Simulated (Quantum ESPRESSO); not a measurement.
# NaF (Fm-3m): phonons against volume, part 3 of 9

Aim: how the vibrations of NaF shift with volume, and the expansion that follows.

Experimental results on record:
- volume expansion coefficient 95.1 1e-6/K and heat capacity C_P per formula unit 46.9 J/mol/K near room temperature (given in “High-Throughput Prediction of Finite-Temperature Properties using the Quasi-Harmonic Approximation”, 2016, arXiv:1603.06924)
- volume expansion coefficient 102.6 1e-6/K near room temperature (given in “Descriptors for thermal expansion in solids”, 2017, arXiv:1701.03966)

Quantum ESPRESSO 7.5; DFT PBE+D3(BJ), scalar-relativistic, plane waves, GBRV ultrasoft pseudopotentials.

So far. Step 2 (A first coarse run): The start is under 0.14 GPa at this level and looks like an insulator or semiconductor on this mesh. Step 3 (Finding the static equilibrium): After the last step pw.x solved the final cell once more on a basis chosen for it, which moves the energy without moving the atoms.

### Step 4. Ground state at this cell

A tight ground state at this cell gives the energy of this member; its pressure is the stress at this cutoff, which can carry an offset from the finite basis.

scf.in

```
&CONTROL
  calculation = 'scf'
  prefix      = 'x'
  outdir      = './tmp'
  pseudo_dir  = './pseudo'
  tprnfor     = .true.
  tstress     = .true.
/
&SYSTEM
  ibrav           = 0
  nat             = 2
  ntyp            = 2
  ecutwfc         = 45.0
  ecutrho         = 270.0
  occupations     = 'fixed'
  nbnd            = 10
  vdw_corr        = 'grimme-d3'
  dftd3_version   = 4
  dftd3_threebody = .false.
/
&ELECTRONS
  conv_thr         = 1.0d-12
  mixing_beta      = 0.7
  electron_maxstep = 100
/
ATOMIC_SPECIES
 Na     22.9898  Na.upf
 F      18.9984  F.upf
CELL_PARAMETERS angstrom
     0.000000000    2.321907567    2.321907567
     2.321907567    0.000000000    2.321907567
     2.321907567    2.321907567    0.000000000
ATOMIC_POSITIONS crystal
 Na     0.000000000   0.000000000   0.000000000
 F      0.500000000   0.500000000   0.500000000
K_POINTS automatic
 8 8 8 0 0 0
```

The run is started by

```
$ OMP_NUM_THREADS=1 mpirun -n 8 pw.x -nk 8 -in scf.in > scf.out
```

The log of the run:

```text
[banner, memory and clock lines left out]
Program PWSCF v.7.5

     Message from routine setup:
     using ibrav=0 with symmetry is DISCOURAGED, use correct ibrav instead

     G-vector sticks info

     bravais-lattice index     =            0
     lattice parameter (alat)  =       6.2052  a.u.
     unit-cell volume          =     168.9512 (a.u.)^3
     number of atoms/cell      =            2
     number of atomic types    =            2
     number of electrons       =        16.00
     number of Kohn-Sham states=           10
     kinetic-energy cutoff     =      45.0000  Ry
     charge density cutoff     =     270.0000  Ry
     scf convergence threshold =      1.0E-12
     mixing beta               =       0.7000
     number of iterations used =            8  plain     mixing
     Exchange-correlation=  SLA  PW   PBX  PBC
                           (   1   4   3   4   0   0   0)

     celldm(1)=   6.205243  celldm(2)=   0.000000  celldm(3)=   0.000000
     celldm(4)=   0.000000  celldm(5)=   0.000000  celldm(6)=   0.000000

     crystal axes: (cart. coord. in units of alat)
               a(1) = (   0.000000   0.707107   0.707107 )
               a(2) = (   0.707107   0.000000   0.707107 )
               a(3) = (   0.707107   0.707107   0.000000 )

     reciprocal axes: (cart. coord. in units 2 pi/alat)
               b(1) = ( -0.707107  0.707107  0.707107 )
               b(2) = (  0.707107 -0.707107  0.707107 )
               b(3) = (  0.707107  0.707107 -0.707107 )

     PseudoPot. # 1 for Na read from file:
     ./pseudo/Na.upf
     Pseudo is Ultrasoft, Zval =  9.0
     Using radial grid of  819 points,  5 beta functions with:
                l(1) =   0
                l(2) =   0
                l(3) =   1
                l(4) =   1
                l(5) =   2
     Q(r) pseudized with  8 coefficients,  rinner =    1.250   1.250   1.250
                                                       1.250   1.250

     PseudoPot. # 2 for F  read from file:
     ./pseudo/F.upf
     Pseudo is Ultrasoft, Zval =  7.0
     Using radial grid of  799 points,  4 beta functions with:
                l(1) =   0
                l(2) =   0
                l(3) =   1
                l(4) =   1
     Q(r) pseudized with  8 coefficients,  rinner =    0.950   0.950   0.950

     atomic species   valence    mass     pseudopotential
     Na                9.00    22.98980     Na( 1.00)
     F                 7.00    18.99840     F ( 1.00)

     48 Sym. Ops., with inversion, found

   Cartesian axes

     site n.     atom                  positions (alat units)
         1        Na     tau(   1) = (   0.0000000   0.0000000   0.0000000  )
         2        F      tau(   2) = (   0.7071068   0.7071068   0.7071068  )

     DFT-D3 Dispersion Correction (no 3-body):
       Reference C6 values for interpolation:

         atom   Coordination number   C6
         F          0.000            19.38
         F          0.998            14.27
         Na         0.000          3216.06
         Na         0.968           372.21

       Values used:

         atom   Coordination number  R0_AB[au]  C6      C8
         Na        16.880            3.504    372.21  48432.19
         F          5.708            2.173     14.27    244.15

         Molecular C6 ( Ry / a.u.^6 ) =       486.30

     number of k points=    29
                       cart. coord. in units 2pi/alat
        k(    1) = (   0.0000000   0.0000000   0.0000000), wk =   0.0039062
        k(    2) = (   0.0883883   0.0883883  -0.0883883), wk =   0.0312500
        k(    3) = (   0.1767767   0.1767767  -0.1767767), wk =   0.0312500
        k(    4) = (   0.2651650   0.2651650  -0.2651650), wk =   0.0312500
        k(    5) = (  -0.3535534  -0.3535534   0.3535534), wk =   0.0156250
        k(    6) = (   0.1767767   0.0000000   0.0000000), wk =   0.0234375
        k(    7) = (   0.2651650   0.0883883  -0.0883883), wk =   0.0937500
        k(    8) = (   0.3535534   0.1767767  -0.1767767), wk =   0.0937500
        k(    9) = (  -0.2651650  -0.4419417   0.4419417), wk =   0.0937500
        k(   10) = (  -0.1767767  -0.3535534   0.3535534), wk =   0.0937500
        k(   11) = (  -0.0883883  -0.2651650   0.2651650), wk =   0.0937500
        k(   12) = (   0.0000000  -0.1767767   0.1767767), wk =   0.0468750
        k(   13) = (   0.3535534   0.0000000   0.0000000), wk =   0.0234375
        k(   14) = (   0.4419417   0.0883883  -0.0883883), wk =   0.0937500
        k(   15) = (  -0.1767767  -0.5303301   0.5303301), wk =   0.0937500
        k(   16) = (  -0.0883883  -0.4419417   0.4419417), wk =   0.0937500
[...]
k(   22) = (   0.3535534   0.1767767   0.0000000), wk =   0.0937500
        k(   23) = (  -0.2651650  -0.4419417   0.6187184), wk =   0.1875000
        k(   24) = (  -0.1767767  -0.3535534   0.5303301), wk =   0.0937500
        k(   25) = (  -0.1767767  -0.5303301   0.7071068), wk =   0.0937500
        k(   26) = (  -0.0883883  -0.4419417   0.6187184), wk =   0.1875000
        k(   27) = (   0.0000000  -0.3535534   0.5303301), wk =   0.0937500
        k(   28) = (  -0.7071068   0.1767767  -0.0000000), wk =   0.0468750
        k(   29) = (  -0.7071068   0.3535534   0.0000000), wk =   0.0234375

     Dense  grid:    12627 G-vectors     FFT dimensions: (  36,  36,  36)

     Smooth grid:     6855 G-vectors     FFT dimensions: (  27,  27,  27)

     Initial potential from superposition of free atoms

     starting charge      15.9937, renormalised to      16.0000
     Starting wfcs are    9 randomized atomic wfcs +    1 random wfcs

     per-process dynamical memory:    20.9 Mb

     Self-consistent Calculation

     iteration #  1     ecut=    45.00 Ry     beta= 0.70
     Davidson diagonalization with overlap
     ethr =  1.00E-02,  avg # of iterations =  4.5

     total energy              =    -144.13156017 Ry
     estimated scf accuracy    <       0.21770707 Ry

     iteration #  2     ecut=    45.00 Ry     beta= 0.70
     Davidson diagonalization with overlap
     ethr =  1.36E-03,  avg # of iterations =  2.0

     total energy              =    -144.17909405 Ry
     estimated scf accuracy    <       0.23659172 Ry

     iteration #  3     ecut=    45.00 Ry     beta= 0.70
     Davidson diagonalization with overlap
     ethr =  1.36E-03,  avg # of iterations =  2.0

     total energy              =    -144.22705436 Ry
     estimated scf accuracy    <       0.00157370 Ry

     iteration #  4     ecut=    45.00 Ry     beta= 0.70
     Davidson diagonalization with overlap
     ethr =  9.84E-06,  avg # of iterations =  3.0

     total energy              =    -144.22729473 Ry
     estimated scf accuracy    <       0.00003488 Ry

     iteration #  5     ecut=    45.00 Ry     beta= 0.70
     Davidson diagonalization with overlap
     ethr =  2.18E-07,  avg # of iterations =  2.0

     total energy              =    -144.22729807 Ry
     estimated scf accuracy    <       0.00000229 Ry

     iteration #  6     ecut=    45.00 Ry     beta= 0.70
     Davidson diagonalization with overlap
     ethr =  1.43E-08,  avg # of iterations =  2.0

     total energy              =    -144.22729832 Ry
     estimated scf accuracy    <       0.00000053 Ry

     iteration #  7     ecut=    45.00 Ry     beta= 0.70
     Davidson diagonalization with overlap
     ethr =  3.29E-09,  avg # of iterations =  1.9

     total energy              =    -144.22729836 Ry
     estimated scf accuracy    <          2.8E-09 Ry

     iteration #  8     ecut=    45.00 Ry     beta= 0.70
     Davidson diagonalization with overlap
     ethr =  1.75E-11,  avg # of iterations =  2.0

     total energy              =    -144.22729836 Ry
     estimated scf accuracy    <          6.9E-10 Ry

     iteration #  9     ecut=    45.00 Ry     beta= 0.70
     Davidson diagonalization with overlap
     ethr =  4.29E-12,  avg # of iterations =  1.9

     total energy              =    -144.22729836 Ry
     estimated scf accuracy    <          3.4E-11 Ry

     iteration # 10     ecut=    45.00 Ry     beta= 0.70
     Davidson diagonalization with overlap
     ethr =  2.13E-13,  avg # of iterations =  2.0

     End of self-consistent calculation

          k = 0.0000 0.0000 0.0000 (   869 PWs)   bands (ev):

   -46.3681 -18.4085 -18.2404 -18.2404 -18.2404   0.7507   0.7507   0.7507
     7.0113  19.6842

          k = 0.0884 0.0884-0.0884 (   881 PWs)   bands (ev):

   -46.3662 -18.6299 -18.2422 -18.2422 -18.0004   0.4574   0.7123   0.7123
     7.5551  17.9760

          k = 0.1768 0.1768-0.1768 (   878 PWs)   bands (ev):

   -46.3617 -18.8609 -18.2464 -18.2464 -17.7240  -0.1392   0.6210   0.6210
     8.8701  15.8807

          k = 0.2652 0.2652-0.2652 (   863 PWs)   bands (ev):

   -46.3572 -19.0110 -18.2506 -18.2506 -17.5277  -0.6385   0.5314   0.5314
    10.4411  14.1855

          k =-0.3536-0.3536 0.3536 (   862 PWs)   bands (ev):

   -46.3553 -19.0627 -18.2523 -18.2523 -17.4566  -0.8262   0.4947   0.4947
    11.4958  13.1662

          k = 0.1768 0.0000 0.0000 (   881 PWs)   bands (ev):

   -46.3656 -18.6446 -18.2479 -18.2479 -17.9722   0.4096   0.6856   0.6856
     7.7260  17.8011

          k = 0.2652 0.0884-0.0884 (   864 PWs)   bands (ev):

   -46.3620 -18.7918 -18.2549 -18.2519 -17.7914  -0.0133   0.5973   0.6038
     8.7659  16.2529

          k = 0.3536 0.1768-0.1768 (   862 PWs)   bands (ev):

   -46.3575 -18.9283 -18.2592 -18.2581 -17.6144  -0.4649   0.4715   0.5159
    10.2571  14.6985

          k =-0.2652-0.4419 0.4419 (   856 PWs)   bands (ev):

   -46.3548 -19.0000 -18.2665 -18.2582 -17.5152  -0.7103   0.3781   0.4723
    11.6782  13.4118

          k =-0.1768-0.3536 0.3536 (   860 PWs)   bands (ev):

   -46.3554 -18.9925 -18.2714 -18.2525 -17.5256  -0.6574   0.3727   0.4973
    11.2562  13.8162

          k =-0.0884-0.2652 0.2652 (   863 PWs)   bands (ev):

   -46.3590 -18.9080 -18.2682 -18.2455 -17.6436  -0.3302   0.4637   0.5775
     9.7315  15.2209

          k = 0.0000-0.1768 0.1768 (   871 PWs)   bands (ev):

   -46.3635 -18.7659 -18.2560 -18.2412 -17.8322   0.1281   0.6078   0.6671
     8.3419  16.7441

          k = 0.3536 0.0000 0.0000 (   849 PWs)   bands (ev):

   -46.3597 -18.7530 -18.2660 -18.2660 -17.8098  -0.1475   0.5371   0.5371
     9.4332  15.7475

          k = 0.4419 0.0884-0.0884 (   857 PWs)   bands (ev):

   -46.3561 -18.7729 -18.2776 -18.2732 -17.7662  -0.3730   0.4002   0.4611
    10.6791  14.8385

          k =-0.1768-0.5303 0.5303 (   863 PWs)   bands (ev):

   -46.3534 -18.8232 -18.3001 -18.2722 -17.6824  -0.4800   0.1809   0.4191
    12.1699  13.9046

          k =-0.0884-0.4419 0.4419 (   852 PWs)   bands (ev):

   -46.3531 -18.8753 -18.3138 -18.2637 -17.6126  -0.4580   0.0476   0.4347
[...]
k = 0.0000-0.3536 0.3536 (   867 PWs)   bands (ev):

[...]
k = 0.5303-0.0000 0.0000 (   858 PWs)   bands (ev):

[...]
k =-0.0884-0.6187 0.6187 (   854 PWs)   bands (ev):

[...]
k = 0.0000-0.5303 0.5303 (   858 PWs)   bands (ev):

[...]
k =-0.7071 0.0000 0.0000 (   846 PWs)   bands (ev):

[...]
k = 0.3536 0.1768 0.0000 (   853 PWs)   bands (ev):

   -46.3584 -18.8450 -18.2758 -18.2544 -17.7023  -0.2759   0.4305   0.5375
     9.8890  15.3177

          k =-0.2652-0.4419 0.6187 (   859 PWs)   bands (ev):

   -46.3548 -18.8885 -18.2903 -18.2637 -17.6227  -0.4779   0.2509   0.4512
    11.3636  14.3126

          k =-0.1768-0.3536 0.5303 (   848 PWs)   bands (ev):

   -46.3534 -18.9045 -18.2934 -18.2706 -17.5917  -0.5494   0.1737   0.4129
    12.5005  13.4209

          k =-0.1768-0.5303 0.7071 (   863 PWs)   bands (ev):

   -46.3534 -18.7231 -18.2959 -18.2924 -17.7841  -0.4240   0.2664   0.3610
    11.9455  14.3458

          k =-0.0884-0.4419 0.6187 (   859 PWs)   bands (ev):

   -46.3520 -18.7291 -18.3285 -18.2972 -17.7360  -0.3313   0.0166   0.3126
    13.3014  13.8248

          k = 0.0000-0.3536 0.5303 (   858 PWs)   bands (ev):

   -46.3525 -18.8037 -18.3240 -18.2821 -17.6684  -0.3243  -0.0327   0.3600
    12.7106  14.1159

          k =-0.7071 0.1768-0.0000 (   860 PWs)   bands (ev):

   -46.3514 -18.5498 -18.3642 -18.3043 -17.8952  -0.4084   0.2019   0.2630
    13.8800  14.8796

          k =-0.7071 0.3536 0.0000 (   876 PWs)   bands (ev):

   -46.3514 -18.6734 -18.3341 -18.3341 -17.7547  -0.1194  -0.1194   0.1810
    13.9376  13.9376

     highest occupied, lowest unoccupied level (ev):     0.7507    7.0113

!    total energy              =    -144.22729836 Ry
     estimated scf accuracy    <          9.4E-13 Ry

     The total energy is the sum of the following terms:
     one-electron contribution =     -87.03130337 Ry
     hartree contribution      =      50.27628204 Ry
     xc contribution           =     -23.88072580 Ry
     ewald contribution        =     -83.56619825 Ry
     DFT-D3 Dispersion         =      -0.02535297 Ry

     convergence has been achieved in  10 iterations

     Forces acting on atoms (cartesian axes, Ry/au):

     atom    1 type  1   force =    -0.00000000   -0.00000000    0.00000000
     atom    2 type  2   force =     0.00000000    0.00000000   -0.00000000

     Total force =     0.000000     Total SCF correction =     0.000000

     Computing stress (Cartesian axis) and pressure

          total   stress  (Ry/bohr**3)                   (kbar)     P=        0.03
   0.00000018  -0.00000000  -0.00000000            0.03       -0.00       -0.00
  -0.00000000   0.00000018  -0.00000000           -0.00        0.03       -0.00
  -0.00000000  -0.00000000   0.00000018           -0.00       -0.00        0.03

     XML data file, charge density, pseudopotentials, collected wavefunctions
```

It took 1.8 s on 8 MPI ranks of Arm Neoverse V1, shared host; 14 s of CPU time.

On a basis chosen for the relaxed cell the pressure is 0.0030 GPa, small enough for phonons.

### Step 5. Ph1.000 field d3hess

d3hess.in

```
&INPUT
  prefix = 'x'
  outdir = './tmp'
  step   = 0.001
/
```

The run is started by

```
$ d3hess.x -in d3hess.in > d3hess.out
```

The log of the run:

```text
[banner, memory and clock lines left out]
Program d3hess v.7.5

     ./tmp/x.save/

     IMPORTANT: XC functional enforced from input :
     Exchange-correlation= PBE
                           (   1   4   3   4   0   0   0)
     Any further DFT definition will be discarded
     Please, verify this is what you really want

     G-vector sticks info

     Differentiation step:           0.001000000000
     DFT-D3 version:    4
     DFT-D3 threebody: F
     Using a general (and memory consuming) algorithm for any q

 |G(force)| =   3.4098115042993063E-003  supercell gradient
 |G(force)| =   8.1281412948363982E-009  supercell gradient for atoms in the unit cell
 |G(force)| =   8.1281412948363982E-009  unit cell gradient

     Number of images for CN:    8   8   8

     Number of images for VdW:   19  19  19

     DFT-D3 dispersion forces in the unit cell:
     atom    1 type  1   force =    -0.00000000   -0.00000000   -0.00000000
     atom    2 type  2   force =     0.00000000    0.00000000    0.00000000

     Number of cells replicated along each semiaxis:   19  19  19

     Number of cells used for Hessian allocations:   19  19  19
     Number of cells in the supercell (Hessian):     59319
     Number of atoms in the supercell (Hessian):    118638
     Hessian allocation dimensions:   2135484

     Three body terms in DFT-D3 disabled for Hessian calculation
     Displacement step:    1   1  -1

 |G(force)| =   6.4747904039090696E-003  supercell gradient
 |G(force)| =   9.3930009741390258E-008  supercell gradient for atoms in the unit cell
 |G(force)| =   9.3930009741390258E-008  unit cell gradient
     Displacement step:    1   1   1

 |G(force)| =   6.4747099725813387E-003  supercell gradient
 |G(force)| =   8.7327777687917158E-008  supercell gradient for atoms in the unit cell
 |G(force)| =   8.7327777687917158E-008  unit cell gradient
 |H(unit cell)| =   1.7465487340397107E-007
     Displacement step:    1   2  -1

 |G(force)| =   6.4747904039090080E-003  supercell gradient
 |G(force)| =   9.3930009740166533E-008  supercell gradient for atoms in the unit cell
 |G(force)| =   9.3930009740166533E-008  unit cell gradient
     Displacement step:    1   2   1

 |G(force)| =   6.4747099725813500E-003  supercell gradient
 |G(force)| =   8.7327777688891682E-008  supercell gradient for atoms in the unit cell
 |G(force)| =   8.7327777688891682E-008  unit cell gradient
 |H(unit cell)| =   1.7465487340331997E-007
     Displacement step:    1   3  -1

 |G(force)| =   6.4747904039090601E-003  supercell gradient
 |G(force)| =   9.3930009740483496E-008  supercell gradient for atoms in the unit cell
 |G(force)| =   9.3930009740483496E-008  unit cell gradient
     Displacement step:    1   3   1

 |G(force)| =   6.4747099725813422E-003  supercell gradient
 |G(force)| =   8.7327777688246984E-008  supercell gradient for atoms in the unit cell
 |G(force)| =   8.7327777688246984E-008  unit cell gradient
 |H(unit cell)| =   1.7465487340362969E-007
     Displacement step:    2   1  -1

 |G(force)| =   3.4098476609338390E-003  supercell gradient
 |G(force)| =   5.2547860291062534E-008  supercell gradient for atoms in the unit cell
 |G(force)| =   5.2547860291062534E-008  unit cell gradient
     Displacement step:    2   1   1

 |G(force)| =   3.4099258751798629E-003  supercell gradient
 |G(force)| =   5.9150092341017019E-008  supercell gradient for atoms in the unit cell
 |G(force)| =   5.9150092341017019E-008  unit cell gradient
 |H(unit cell)| =   1.0509503861084973E-007
     Displacement step:    2   2  -1

 |G(force)| =   3.4098476609339310E-003  supercell gradient
 |G(force)| =   5.2547860289811559E-008  supercell gradient for atoms in the unit cell
 |G(force)| =   5.2547860289811559E-008  unit cell gradient
     Displacement step:    2   2   1

 |G(force)| =   3.4099258751798516E-003  supercell gradient
 |G(force)| =   5.9150092342741519E-008  supercell gradient for atoms in the unit cell
 |G(force)| =   5.9150092342741519E-008  unit cell gradient
 |H(unit cell)| =   1.0509503860783532E-007
     Displacement step:    2   3  -1

 |G(force)| =   3.4098476609339227E-003  supercell gradient
 |G(force)| =   5.2547860290532443E-008  supercell gradient for atoms in the unit cell
 |G(force)| =   5.2547860290532443E-008  unit cell gradient
     Displacement step:    2   3   1

 |G(force)| =   3.4099258751799097E-003  supercell gradient
 |G(force)| =   5.9150092342429281E-008  supercell gradient for atoms in the unit cell
 |G(force)| =   5.9150092342429281E-008  unit cell gradient
 |H(unit cell)| =   1.0509503860816077E-007

     Writing Hessian on file: ./tmp/x.hess

Note: The following floating-point exceptions are signalling: IEEE_UNDERFLOW_FLAG
```

Elapsed: 1.9 s, on 1 thread.

(Continued in part 4 of 9.)

[Logs are printed without paths, hosts, clocks, repeated set-up lines and the standing remarks that a program may print on its own settings, such as how far it seeks lower states.]

[Hosts, paths, dates, database ids (printed as entryN), source tags and the programs' standing remarks are cut or masked in the printed files.]

[A step with changed settings may run another functional than the one named; its input shows which.]

[Of the runs on displaced cells, only some may be shown.]
